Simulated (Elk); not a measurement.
## Energy-loss spectra of HfMoC2 at finite momentum

What would EELS show for HfMoC2 at finite q?

Program: Elk 11.2.3 (patched build). Level of theory: DFT, PBEsol, all-electron APW+lo, Dirac cores, scalar-relativistic bands, RPA, finite momentum transfer. Results are calculated unless marked as measured.

This is a report of a sequence of runs, with most program output left out.

**1. Set-up**

The structure is tetragonal, space group P4/mmm (No. 123). Conventional cell: a = 3.191 Å, b = 3.191 Å, c = 4.485 Å, α = 90.00°, β = 90.00°, γ = 90.00°. Hf has 6 C at 2.24 to 2.26 Å nearest. Nearest to Mo lie 6 C at 2.24 to 2.26 Å. Nearest to C lie 2 Mo at 2.24 Å and 4 Hf at 2.26 Å. Nearest to C lie 2 Hf at 2.24 Å and 4 Mo at 2.26 Å. Farther neighbours are not listed.

**2. Ground state**

The self-consistent density comes first; it also tells whether there is a gap, which decides the occupations and the need for a Drude term.

This step: DFT, PBEsol, all-electron APW+lo, Dirac cores, scalar-relativistic bands, ground state (Elk 11.2.3 (patched build)).

File elk.in:

```
tasks
  0
  120

xctype
  22

nempty
  14

lorbcnd
  .true.

rgkmax
  7.0

swidth
  0.0018375

maxscl
  100

epsengy
  1e-05

sppath
  './'

avec
  6.0309154178 0.0000000000 0.0000000000
  0.0000000000 6.0309154178 0.0000000000
  0.0000000000 0.0000000000 8.4757315840

atoms
  3
  'Hf.in'
  1
  0.0000000000 0.0000000000 0.0000000000   0.000 0.000 0.000
  'Mo.in'
  1
  0.5000000000 0.5000000000 0.5000000000   0.000 0.000 0.000
  'C.in'
  2
  0.5000000000 0.5000000000 0.0000000000   0.000 0.000 0.000
  0.0000000000 0.0000000000 0.5000000000   0.000 0.000 0.000

ngridk
  8 8 6

vkloff
  0.5000 0.5000 0.5000
```

Run with:

```
$ OMP_NUM_THREADS=2 elk
```

The job ended after 37 s (2 threads of Arm Neoverse V2, shared host; peak memory 0.12 GiB).

This step gave:

* total energy: -19217 Ha
* Fermi energy: 12.40 eV
* DOS at the Fermi level: 2.171 states/eV/cell

There are states at the Fermi level within the smearing, so the occupations stay smeared.

**3. Loss at finite momentum**

At finite momentum transfer the loss function −Im 1/ε shows plasmons and single-particle transitions.

This step: DFT, PBEsol, all-electron APW+lo, Dirac cores, scalar-relativistic bands, RPA, finite momentum transfer (Elk 11.2.3 (patched build)).

elk.in: that of step 2 with these lines changed.

```diff
@@ -1,4 +1,12 @@
 tasks
-  0
-  120
+  320
+
+fxctype
+  1
+
+gmaxrf
+  1.5
+
+vecql
+  0.1250000000 0.0000000000 0.0000000000
 
@@ -17,9 +25,7 @@
 swidth
-  0.0018375
+  0.0110248
 
-maxscl
-  100
-
-epsengy
-  1e-05
+wplot
+  400 100 0
+  0.0 1.10248
```

Run with:

```
$ OMP_NUM_THREADS=2 elk
```

It took 4.2 min on 2 threads; peak memory 0.08 GiB.

Read-outs, printed or worked out from the files:

| Property | Result |
| --- | --- |
| centre of weight of the strongest loss peak in the window | 24.57 eV |

|q| = 0.25 Å⁻¹. The momentum lies along (1.00, 0.00, 0.00); sum at mesh points, not converged in k. Table of loss function −Im 1/ε(q,E), q = 0.25 Å⁻¹ by energy loss; read off at these points:

```csv
energy loss (eV),"loss function −Im 1/ε(q,E), q = 0.25 Å⁻¹"
1.0,0.0182
2.0,0.0564
3.0,0.0635
4.0,0.0710
5.0,0.0845
6.0,0.110
7.0,0.129
8.0,0.140
9.0,0.160
10.0,0.208
11.0,0.240
12.0,0.246
13.0,0.248
14.0,0.326
15.0,0.407
16.0,0.530
17.0,0.636
18.0,0.650
19.0,0.798
20.0,0.933
21.0,1.17
22.0,1.57
23.0,1.60
24.0,1.69
25.0,1.99
25.3,2.05
26.0,2.00
27.0,1.51
28.0,0.925
29.0,0.597
```

The loss function −Im 1/ε(q,E), q = 0.25 Å⁻¹ has its highest peak at 25.3 eV.

**4. Loss at larger momentum**

elk.in: that of step 3 with these lines changed.

```diff
@@ -10,3 +10,3 @@
 vecql
-  0.1250000000 0.0000000000 0.0000000000
+  1.5000000000 0.0000000000 0.0000000000
 
@@ -29,3 +29,3 @@
   400 100 0
-  0.0 1.10248
+  0.0 1.46997
```

Run with:

```
$ OMP_NUM_THREADS=2 elk
```

Run time: 4.1 min. Hardware: 2 threads; peak memory 0.08 GiB.

|q| = 2.95 Å⁻¹. The momentum lies along (1.00, 0.00, 0.00); sum at mesh points, not converged in k. Loss function −Im 1/ε(q,E), q = 2.95 Å⁻¹ against energy loss; read off at these points:

```csv
energy loss (eV),"loss function −Im 1/ε(q,E), q = 2.95 Å⁻¹"
1.0,0.0127
2.0,0.00950
3.0,0.0145
4.0,0.0305
5.0,0.0558
6.0,0.0517
7.0,0.0550
8.0,0.0676
9.0,0.0684
10.0,0.0610
11.0,0.0736
12.0,0.0951
13.0,0.0953
14.0,0.0973
15.0,0.120
16.0,0.140
17.0,0.159
18.0,0.170
19.0,0.144
20.0,0.133
21.0,0.143
22.0,0.158
23.0,0.164
24.0,0.149
25.0,0.162
26.0,0.166
26.4,0.171
27.0,0.159
28.0,0.158
29.0,0.138
30.0,0.168
31.0,0.159
32.0,0.180
33.0,0.217
34.0,0.249
35.0,0.289
36.0,0.271
37.0,0.268
38.0,0.288
38.2,0.292
39.0,0.268
```

The most distinct maxima of the loss function −Im 1/ε(q,E), q = 2.95 Å⁻¹ lie at 17.9, 26.4, 35.0 and 38.2 eV, the highest at 38.2 eV. 

**5. Results**

| Item | Value |
| --- | --- |
| centre of weight of the strongest loss peak in the window (loss at finite momentum, q = 0.25 per Å) | 24.6 eV |

**Reading.** At q = 0.25 Å⁻¹ the loss function has distinct maxima near 25.2 eV. Heights and fine structure depend on the k-mesh and the broadening typed. Spin-orbit coupling is left out although heavy atoms are present. The window ends at 30 eV, and stronger loss can lie above it. Besides steps told in other documents, this task had 1 run with a known fault of program or setting; those not told in a step above aren't shown.

[Machine, clock and banner lines and Python warnings are left out of the logs.]

[Logs are printed without paths, hosts, clocks, repeated set-up lines and the standing remarks that a program may print on its own settings, such as how far it seeks lower states.]

[Hosts, paths, dates, database ids (printed as entryN), source tags and the programs' standing remarks are cut or masked in the printed files.]
